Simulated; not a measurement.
**Fe_Mg in MgF2 (P4_2/mnm): charge-transition levels and formation energies**

Wanted: the transition levels of a substitutional impurity in MgF2 (P4_2/mnm), from a cell of 72 host atoms with 1 Mg taken out and 1 Fe put in.

Method: place-levels on PBEsol runs: charge-transition levels and formation energies with image-charge correction and potential alignment at the atomic sites; PAW set soft_1.

In doubt: warnings of the run leave room for a lower electronic state (in some of the runs), so energies may not be the lowest and differences between runs may mislead.

**1. Set-up**

The cell holds 72 atoms: 23 Mg, 48 F and 1 Fe. Cell: a = 9.279 Å, b = 9.279 Å, c = 9.191 Å, α = 90.0°, β = 90.0°, γ = 90.0°. It derives from MgF2 (space group P4_2/mnm). Nearest the centre at fractional (0.500, 0.500, 0.667): Fe68 at 0.00 Å, F15 at 1.99 Å, F71 at 1.99 Å, F28 at 2.00 Å, F54 at 2.00 Å, F34 at 2.00 Å, F48 at 2.00 Å, Mg62 at 3.06 Å.

The host's dielectric constants go in as inputs: (2.03, 2.03, 2.06) for the electrons alone, (5.73, 5.73, 4.84) with the ions, from a response run on this crystal (DFPT, PBEsol) at that run's own cell.

The cell's shortest repeat is 9.2 Å.

**2. Charge states**

A transition level is the Fermi level at which two charge states cost the same, so each charge needs its own total energy, at its own relaxed structure.

Each atom starts 0.05 Å or so off its site in a random direction: a symmetric start keeps its symmetry, and would miss off-centre moves and Jahn–Teller distortions. Forces are taken at one point at (¼, ¼, ¼). The cell holds 1 electron more than the neutral one, with a uniform background that keeps it neutral on the whole. The electron count is odd, so at least one spin is unpaired; this run locks the moment at 1 μB.

The sampling was tested on the host first: at the k-points planned (1x1x1 shifted 0.25 0.25 0.25) its energy lies 0.000 eV an atom from the dense-mesh value, under the bound of 0.02 eV set for this test; that bounds the host's error, not the defect's.

One state's input; the others differ in charge, spin, start and seed, and in occupations where the table says so.

Input file qm1_M1.relax/input.yaml:

```yaml
crystal:
  lattice:
    - [9.27873723, 0.0, 0.0]
    - [0.0, 9.27873723, 0.0]
    - [0.0, 0.0, 9.19092355]
  atoms:
    - { symbol: Mg, position: [0.25, 0.25, 0.16666667] }
    - { symbol: Mg, position: [0.0, 0.0, 0.0] }
[... 4 atom lines left out ...]
    - { symbol: Mg, position: [0.25, 0.25, 0.5] }
[... 5 atom lines left out ...]
    - { symbol: Mg, position: [0.25, 0.25, 0.83333333] }
[... 1 atom line left out ...]
    - { symbol: F, position: [0.34826869, 0.34826869, 0.66666667] }
[... 9 atom lines left out ...]
    - { symbol: Mg, position: [0.25, 0.75, 0.5] }
[... 2 atom lines left out ...]
    - { symbol: F, position: [0.40173131, 0.59826869, 0.5] }
[... 4 atom lines left out ...]
    - { symbol: F, position: [0.34826869, 0.84826869, 0.66666667] }
    - { symbol: F, position: [0.40173131, 0.59826869, 0.83333333] }
    - { symbol: F, position: [0.15173131, 0.65173131, 0.66666667] }
[... 7 atom lines left out ...]
    - { symbol: Mg, position: [0.75, 0.25, 0.5] }
[... 4 atom lines left out ...]
    - { symbol: F, position: [0.59826869, 0.40173131, 0.5] }
    - { symbol: Mg, position: [0.75, 0.25, 0.83333333] }
[... 1 atom line left out ...]
    - { symbol: F, position: [0.84826869, 0.34826869, 0.66666667] }
[... 1 atom line left out ...]
    - { symbol: F, position: [0.65173131, 0.15173131, 0.66666667] }
    - { symbol: F, position: [0.59826869, 0.40173131, 0.83333333] }
[... 1 atom line left out ...]
    - { symbol: Mg, position: [0.5, 0.5, 0.0] }
[... 4 atom lines left out ...]
    - { symbol: Mg, position: [0.75, 0.75, 0.5] }
    - { symbol: Mg, position: [0.5, 0.5, 0.33333333] }
[... 4 atom lines left out ...]
    - { symbol: Mg, position: [0.75, 0.75, 0.83333333] }
    - { symbol: Fe, position: [0.5, 0.5, 0.66666667], spin: 1.0 }
[... 2 atom lines left out ...]
    - { symbol: F, position: [0.65173131, 0.65173131, 0.66666667] }
    - { symbol: F, position: [0.59826869, 0.90173131, 0.83333333] }
  host:
    repeats: [2, 2, 3]
    atoms:
      - { symbol: Mg, position: [0.5, 0.5, 0.5] }
      - { symbol: Mg, position: [0.0, 0.0, 0.0] }
      - { symbol: F, position: [0.69653738, 0.69653738, 0.0] }
      - { symbol: F, position: [0.80346262, 0.19653738, 0.5] }
      - { symbol: F, position: [0.30346262, 0.30346262, 0.0] }
      - { symbol: F, position: [0.19653738, 0.80346262, 0.5] }
total_charge: -1
basis:
  ecutwfc: 420
  xc_grid: 2
hamiltonian:
  xc: pbesol
  pseudopotentials: { kind: paw, paw: { folder: soft_1 }, xc_functional: pbe }
kpoints:
  mp_grid: { grid: [1, 1, 1], shift: [0.25, 0.25, 0.25] }
magnetization:
  spin_polarized: true
  initial_magnetization: 1
  spin_locking: { lock_magnetization: hard }
scf:
  occupations: { method: fixed }
  max_iter: 80
output:
  forces: true
  charged_corrections:
    epsilon: [2.03, 2.03, 2.06]
    static_epsilon: [5.73, 5.73, 4.84]
    defect_position: [0.5, 0.5, 0.666667]
relax:
  f_tol: 0.02
  max_steps: 80
  random_displacement: { amplitude: 0.05, seed: 5334 }
checkpoint:
  write: "../qm1_M1.relax.run"
  compress: false
  write_wavefunctions: true
  write_every: 100000
```

Command:

```bash
> dft run input.yaml --threads 4 --pin off --max-ram 15073MiB --backend cpu --events-out ev --progress --plain --runs-dir out
```

Defect states can disperse in a cell of this size, so the energy is taken again at a 2×2×2 shifted mesh, on the relaxed structure.

The run of this state that the levels use, under PBEsol:

Input file qm1_M1.point/input.yaml:

```yaml
crystal:
  checkpoint: "../qm1_M1.relax.run"
  host: checkpoint
total_charge: -1
basis:
  ecutwfc: 420
  xc_grid: 2
hamiltonian:
  xc: pbesol
  pseudopotentials: { kind: paw, paw: { folder: soft_1 }, xc_functional: pbe }
kpoints:
  mp_grid: { grid: [2, 2, 2], shift: [0.5, 0.5, 0.5] }
magnetization:
  spin_polarized: true
  initial_magnetization: 1
  spin_locking: { lock_magnetization: hard }
scf:
  occupations: { method: fermi_dirac, width: 0.01 }
  max_iter: 80
output:
  forces: true
  eigenvalues: true
  charged_corrections:
    epsilon: [2.03, 2.03, 2.06]
    static_epsilon: [5.73, 5.73, 4.84]
    defect_position: [0.5, 0.5, 0.666667]
  eigenstates: { localisation: true }
  populations: true
  efg: {}
checkpoint:
  read: "../qm1_M1.relax.run"
  write: "../qm1_M1.point.run"
  compress: false
  write_wavefunctions: false
  write_every: 100000
```

Relaxations under PBEsol at one point at (¼, ¼, ¼); times on 4 threads of Arm Neoverse V2, shared host:

```tsv
charge	moment (μB)	occupations	outcome	steps	largest displacement against the far atoms (Å)	time
−1	1	fixed	converged	6	0.20	7.1 min
−1	3	fixed	converged	7	0.21	4.6 min
0	0	fixed	converged	4	0.03	53 s
0	4	fixed	converged	4	0.08	3.2 min
0	2	fixed	converged	7	0.08	5.9 min
+1	1	fixed	converged	5	0.13	5.8 min
+1	5	fixed	converged	5	0.06	1.9 min
+1	3	fixed	converged	6	0.13	2.4 min
+2	0	fixed	not converged	-	-	58 s
+2	0	fermi-dirac	converged	6	0.20	8.8 min
+2	4	fixed	not converged	2	-	2.9 min
+2	4	fermi-dirac	converged	21	0.21	12 min
+2	2	fixed	converged	7	0.22	4.9 min
```

Single points under PBEsol at a 2×2×2 shifted mesh; times on 4 threads of Arm Neoverse V2, shared host:

```tsv
charge	moment (μB)	occupations	outcome	time
−1	1	fermi-dirac	converged	3.2 min
−1	3	fermi-dirac	converged	2.9 min
0	0	fermi-dirac	converged	66 s
0	4	fermi-dirac	converged	2.5 min
0	2	fermi-dirac	converged	2.6 min
+1	1	fermi-dirac	converged	2.8 min
+1	5	fermi-dirac	converged	2.3 min
+1	3	fermi-dirac	converged	2.5 min
+2	0	fermi-dirac	converged	4 min
+2	4	fermi-dirac	converged	2.4 min
+2	2	fermi-dirac	converged	2.7 min
```

Distances (Å) from Fe68 to the nearest atoms after relaxation with PBEsol:

```tsv
charge	moment (μB)	1.	2.	3.	4.	5.	6.
−1	1	F 2.05	F 2.05	F 2.19	F 2.19	F 2.19	F 2.19
−1	3	F 2.08	F 2.08	F 2.19	F 2.19	F 2.19	F 2.19
0	0	F 1.96	F 1.96	F 1.97	F 1.97	F 1.97	F 1.97
0	4	F 2.00	F 2.00	F 2.08	F 2.08	F 2.08	F 2.08
0	2	F 1.98	F 1.98	F 2.01	F 2.01	F 2.08	F 2.08
+1	1	F 1.86	F 1.86	F 1.88	F 1.88	F 1.88	F 1.88
+1	5	F 1.94	F 1.94	F 1.95	F 1.95	F 1.95	F 1.95
+1	3	F 1.87	F 1.87	F 1.88	F 1.88	F 1.98	F 1.98
+2	0	F 1.79	F 1.79	F 1.81	F 1.81	F 1.81	F 1.81
+2	4	F 1.79	F 1.79	F 1.80	F 1.80	F 1.95	F 1.95
+2	2	F 1.77	F 1.77	F 1.82	F 1.82	F 1.82	F 1.82
```

**3. Placing the levels, PBEsol**

A charged cell interacts with its images and the background, and its potential has another zero than the host's. place-levels removes the first by a point-charge model, screened by the static dielectric constant since the ions have relaxed around the charge, and the second by comparing potentials at atoms far from the defect.

The host is a run of the defect-free crystal in the same cutoffs, grids and k-points, so that basis and sampling errors cancel in part in the differences. Its band edges come from a run of the primitive cell that searches the zone for them. The host is run in a cell of 18 atoms on a matching mesh. Chemical potentials are energies per atom of Mg (hcp) and Fe (bcc), run with the same functional and cutoff.

Input file levels.point.yaml:

```yaml
host:
  run: host.point.run
  levels_from: { run: edges.point.run }
states: [qm1_M1.point.run, qm1_M3.point.run, q0.point.run, q0_M4.point.run, q0_M2.point.run, qp1_M1.point.run, qp1_M5.point.run, qp1_M3.point.run, qp2.point.run, qp2_M4.point.run, qp2_M2.point.run]
geometry_from:
  qm1_M1.point.run: qm1_M1.relax.run
  qm1_M3.point.run: qm1_M3.relax.run
  q0.point.run: q0.relax.run
  q0_M4.point.run: q0_M4.relax.run
  q0_M2.point.run: q0_M2.relax.run
  qp1_M1.point.run: qp1_M1.relax.run
  qp1_M5.point.run: qp1_M5.relax.run
  qp1_M3.point.run: qp1_M3.relax.run
  qp2.point.run: qp2.relax_smeared.run
  qp2_M4.point.run: qp2_M4.relax_smeared.run
  qp2_M2.point.run: qp2_M2.relax.run
  host.point.run: host.relax.run
chemical_potentials:
  Mg:
    energy: -1912.054729
    dataset: "<sha256 of the dataset>"
  Fe:
    energy: -4448.849309
    dataset: "<sha256 of the dataset>"
epsilon: [2.03, 2.03, 2.06]
static_epsilon: [5.73, 5.73, 4.84]
vertical:
  - { from: qm1_M1.point.run, to: qm1_M1.point_neutral.run }
  - { from: qm1_M3.point.run, to: qm1_M3.point_neutral.run }
  - { from: qp1_M1.point.run, to: qp1_M1.point_neutral.run }
  - { from: qp1_M5.point.run, to: qp1_M5.point_neutral.run }
  - { from: qp1_M3.point.run, to: qp1_M3.point_neutral.run }
  - { from: qp2.point.run, to: qp2.point_neutral.run }
  - { from: qp2_M4.point.run, to: qp2_M4.point_neutral.run }
  - { from: qp2_M2.point.run, to: qp2_M2.point_neutral.run }
```

Command:

```bash
> dft place-levels levels.point.yaml -- --threads 4 --pin off --max-ram 15073MiB
```

Numbers of over 12 decimals in the logs are rounded to 6 here.

Log:

```text
[... repeated set-up lines and file paths are left out, and long positions are rounded to six places ...]
(+2/+1) 0.397 eV beneath the valence edge, in the valence band
(+1/0) 3.027 eV above the valence edge, 3.860 eV under the conduction edge
(0/-1) 6.887 eV above the valence edge (+6.901 eV without the band-filling correction), 0.000 eV under the conduction edge
formation energy of charge +2: +2.648 eV with the Fermi level at the valence edge
formation energy of charge +1: +2.251 eV with the Fermi level at the valence edge
formation energy of charge 0: +5.278 eV with the Fermi level at the valence edge
formation energy of charge -1: +12.166 eV with the Fermi level at the valence edge
vertical -1 to 0: no energy, since no alignment is typed
  the change from vertical[0].from (qm1_M1.point.run) to vertical[0].to (qm1_M1.point_neutral.run): by its potential at epsilon [2.03, 2.03, 2.06] it stands at 0.499 0.500 0.666, with an rms radius of about 2.0 Å (1.1 1.1 1.3 Å across the planes of the cell's [...]
vertical -1 to 0: no energy, since no alignment is typed
  the change from vertical[1].from (qm1_M3.point.run) to vertical[1].to (qm1_M3.point_neutral.run): by its potential at epsilon [2.03, 2.03, 2.06] it stands at 0.500 0.500 0.666, with an rms radius of about 2.5 Å (1.4 1.4 1.5 Å across the planes of the cell's [...]
vertical +1 to 0: no energy, since no alignment is typed
  the change from vertical[2].from (qp1_M1.point.run) to vertical[2].to (qp1_M1.point_neutral.run): by its potential at epsilon [2.03, 2.03, 2.06] it stands at 0.500 0.500 0.667, with an rms radius of about 1.6 Å (0.9 0.9 0.9 Å across the planes of the cell's [...]
vertical +1 to 0: no energy, since no alignment is typed
[...]
of states[8] (qp2.point.run): it parts from the run that its charge is read beside by 2 carriers, of which the mean alone is read, by its potential at epsilon [2.03, 2.03, 2.06], taken for that of held ions (one typed too small widens it): that is narrow, [...]
  of states[7] (qp1_M3.point.run): stability_check_not_made
  of states[5] (qp1_M1.point.run): its alignment with the host at atomic sites is doubtful: the mean over the far sites moves by +0.0551 eV from their farther parts to their nearer, more than 0.05 eV. [...]
  of states[4] (q0_M2.point.run): stability_check_not_made
  of vertical[2].from (qp1_M1.point.run): stability_check_not_made
  of vertical[3].from (qp1_M5.point.run): stability_check_not_made
  of vertical[4].from (qp1_M3.point.run): stability_check_not_made
  vertical[5].from (qp2.point.run): levels filled in part (TS 0.036 eV): its energy is of no whole electron's
  of vertical[5].from (qp2.point.run): its displacements don't fall off away from the defect: farther atoms stand 0.015 Å off the host's places. [...]
  vertical[5].to (qp2.point_neutral.run): levels filled in part (TS 0.006 eV): its energy is of no whole electron's
  of vertical[5].to (qp2.point_neutral.run): its displacements don't fall off away from the defect: farther atoms stand 0.015 Å off the host's places. [...]
  of vertical[6].from (qp2_M4.point.run): its displacements don't fall off away from the defect: farther atoms stand 0.024 Å off the host's places. [...]
  vertical[6].to (qp2_M4.point_neutral.run): levels filled in part (TS 0.003 eV): its energy is of no whole electron's
  of vertical[6].to (qp2_M4.point_neutral.run): its displacements don't fall off away from the defect: farther atoms stand 0.024 Å off the host's places. [...]
  of vertical[7].from (qp2_M2.point.run): its displacements don't fall off away from the defect: farther atoms stand 0.016 Å off the host's places. [...]
  vertical[7].to (qp2_M2.point_neutral.run): levels filled in part (TS 0.007 eV): its energy is of no whole electron's
  of vertical[7].to (qp2_M2.point_neutral.run): its displacements don't fall off away from the defect: farther atoms stand 0.016 Å off the host's places. [...]
```

Wall time 1 s (4 threads of Arm Neoverse V2, shared host).

Levels between the charges placed, in eV above the valence top:

```tsv
	gap (eV)	(+2/+1)	(+1/0)	(0/−1)
PBEsol	6.89	-0.40	3.03	6.89
```

Corrections by state:

```tsv
charge	moment (μB)	image terms and alignment (eV)	band filling (eV)	ε used	over the lowest of its charge, as the program ranks them, band filling apart (eV)
+2	2.0	1.680	-	principal values (4.84, 5.73, 5.73)	0.000
+1	5.0	0.502	-	principal values (4.84, 5.73, 5.73)	0.000
0	4.0	0.000	-	-	0.000
−1	3.0	0.292	-0.013	principal values (4.84, 5.73, 5.73)	0.000
+2	4.0	1.698	-	principal values (4.84, 5.73, 5.73)	0.157
+2	0.0	1.650	-	principal values (4.84, 5.73, 5.73)	0.879
+1	3.0	0.475	-	principal values (4.84, 5.73, 5.73)	0.825
+1	1.0	0.465	-	principal values (4.84, 5.73, 5.73)	0.941
0	2.0	0.000	-	-	1.094
0	0.0	0.000	-	-	1.349
−1	1.0	0.310	-	principal values (4.84, 5.73, 5.73)	0.989
```

The charged structures listed were also run neutral, and place-levels reads from each pair, by the potential or the spins, how wide the charge is by which they differ; that can be the carrier of either run.

```tsv
charge	rms radius (Å)	spread where it is widest against the cell (Å)	wide from (Å)	reading
+2	2.0	1.17	1.59	narrow
+1	1.0	0.65	1.59	narrow
−1	2.5	1.54	1.59	narrow
```

The neutral runs of these pairs need not share the spin of the lowest neutral state, and very wide values only mean spread over the cell.

From the program's caveats on the states, each cut to its opening words:

- charge +2 (2 μB), +2 (4 μB), +2: it parts from the run that its charge is read beside by 2 carriers, of which the mean alone is read, by its potential at epsilon [2.03, 2.03, 2.06], taken for [...]
- charge +2 (2 μB), +1 (5 μB), 0 (4 μB): a level lies in a band, but no band-filling correction could be formed, because of charge +2: the change also turns a spin, or the two runs' moments point [...]
- charge +2 (2 μB): its alignment with the host at atomic sites is doubtful: the mean over the far sites moves by +0.1303 eV from their farther parts to their nearer, more than [...]
- charge +2 (2 μB): its displacements don't fall off away from the defect: farther atoms stand 0.016 Å off the host's places
- charge +1 (5 μB): its alignment with the host at atomic sites is doubtful: the mean over the far sites moves by +0.0561 eV from their farther parts to their nearer, more than [...]
- charge +1 (5 μB), 0 (4 μB), +2 (4 μB), +1 (3 μB), +1 (1 μB), 0 (2 μB): flagged: stability check not made
- charge −1 (3 μB): a band-filling correction moves a carrier to the host's band edge, which changes its energy by -0.013 eV
- charge +2 (4 μB): its alignment with the host at atomic sites is doubtful: the mean over the far sites moves by +0.1396 eV from their farther parts to their nearer, more than [...]
- charge +2 (4 μB): its displacements don't fall off away from the defect: farther atoms stand 0.024 Å off the host's places
- charge +2: its alignment with the host at atomic sites is doubtful: the mean over the far sites moves by +0.1272 eV from their farther parts to their nearer, more than [...]
- charge +2: its displacements don't fall off away from the defect: farther atoms stand 0.015 Å off the host's places
- charge +1 (1 μB): its alignment with the host at atomic sites is doubtful: the mean over the far sites moves by +0.0551 eV from their farther parts to their nearer, more than [...]

The host's formation energy from the elements is -3.531 eV per atom; it sets how far the chemical potentials can move.

Limit set by the element alone; other compounds of these elements are not counted. Chemical potentials from the elements' reference states: F 0.00 eV, Mg -10.59 eV, Fe 0.00 eV. Formation energies (F-rich), with the Fermi level at the valence top and at the conduction bottom (gap 6.89 eV):

```tsv
charge	at valence top (eV)	at conduction bottom (eV)	correction included (eV)
+2	-7.94	5.83	1.68
+1	-8.34	-1.45	0.50
0	-5.31	-5.31	0.00
−1	1.57	-5.31	0.28
```

(Fermi level (eV), lowest formation energy (eV)): (0.00, -8.34), (0.63, -7.72), (1.25, -7.09), (1.88, -6.46), (2.50, -5.84), (3.13, -5.31), (3.76, -5.31), (4.38, -5.31), (5.01, -5.31), (5.64, -5.31), (6.26, -5.31), (6.89, -5.31)

Limit set by the element alone; other compounds of these elements are not counted. Chemical potentials from the elements' reference states: Mg 0.00 eV, F -5.30 eV, Fe 0.00 eV. Formation energy by charge state (Mg-rich; gap 6.89 eV):

```tsv
charge	at valence top (eV)	at conduction bottom (eV)	correction included (eV)
+2	2.65	16.42	1.68
+1	2.25	9.14	0.50
0	5.28	5.28	0.00
−1	12.17	5.28	0.28
```

(Fermi level (eV), lowest formation energy (eV)): (0.00, 2.25), (0.63, 2.88), (1.25, 3.50), (1.88, 4.13), (2.50, 4.75), (3.13, 5.28), (3.76, 5.28), (4.38, 5.28), (5.01, 5.28), (5.64, 5.28), (6.26, 5.28), (6.89, 5.28)

**4. Outcome**

```json
{
  "gap of the host": "6.89 eV (PBEsol)",
  "level (plus 2/plus 1)": "0.40 eV below the valence top",
  "level (plus 1/0)": "3.03 eV above the valence top",
  "level (0/minus 1)": "6.89 eV above the valence top, at the conduction bottom (6.90 eV above the valence top without the band-filling term)",
  "lowest of the charges placed, just above the valence top (0.02 eV)": "+1",
  "lowest of the charges placed, just below the conduction bottom (0.02 eV)": "0",
  "lowest formation energy at mid-gap of the charges run, F-rich": "-5.31 eV",
  "lowest formation energy at mid-gap of the charges run, Mg-rich": "5.28 eV"
}
```

What this shows: Of the charges placed (−1, 0, +1 and +2), the lowest changes at 3.03 eV (+1/0) above the valence top, in a gap of 6.89 eV. States placed: +2 at 2 μB, 4 μB and 0 μB; +1 at 5 μB, 3 μB and 1 μB; 0 at 4 μB, 2 μB and 0 μB; −1 at 3 μB and 1 μB. Other spin states or structures, where not listed, weren't placed. The program finds carriers beyond a band edge of the host and adds a band-filling term at charge −1 (-0.01 eV); steps to such a charge show no bound level, and a defect level inside a band would be read the same way. Corrections reach 1.7 eV, so the cell is small for these charges and their levels are rough. Fe is taken at its element; compounds, which aren't counted here, bound the chemical potentials and would shift these formation energies. The lowest formation energy (F-rich) is negative across the gap, so the defect would form by itself: these chemical potentials lie beyond what competing compounds allow, or the host is unstable against it. The program doubts the alignment of potentials for at least one state, a sign that the cell is small. Limits: PBEsol makes the gap too small and tends to spread out bound carriers; where a gas molecule sets a chemical potential or the host's formation energy, its binding is uncorrected.

[Logs are printed without paths, hosts, clocks, repeated set-up lines and the standing remarks that a program may print on its own settings, such as how far it seeks lower states.]

[Hosts, paths, dates, database ids (printed as entryN), source tags and the programs' standing remarks are cut or masked in the printed files.]

[Where a table of states has a column of steps, it counts the stored structures, which are thinned; the runs took as many ionic steps or more.]

[A defect's name tells the site on which it was built; relaxed atoms can leave that site.]

[For some hosts the program warned that the k-mesh of the response run may be too coarse for force constants and the static dielectric constant; such warnings are not shown here.]
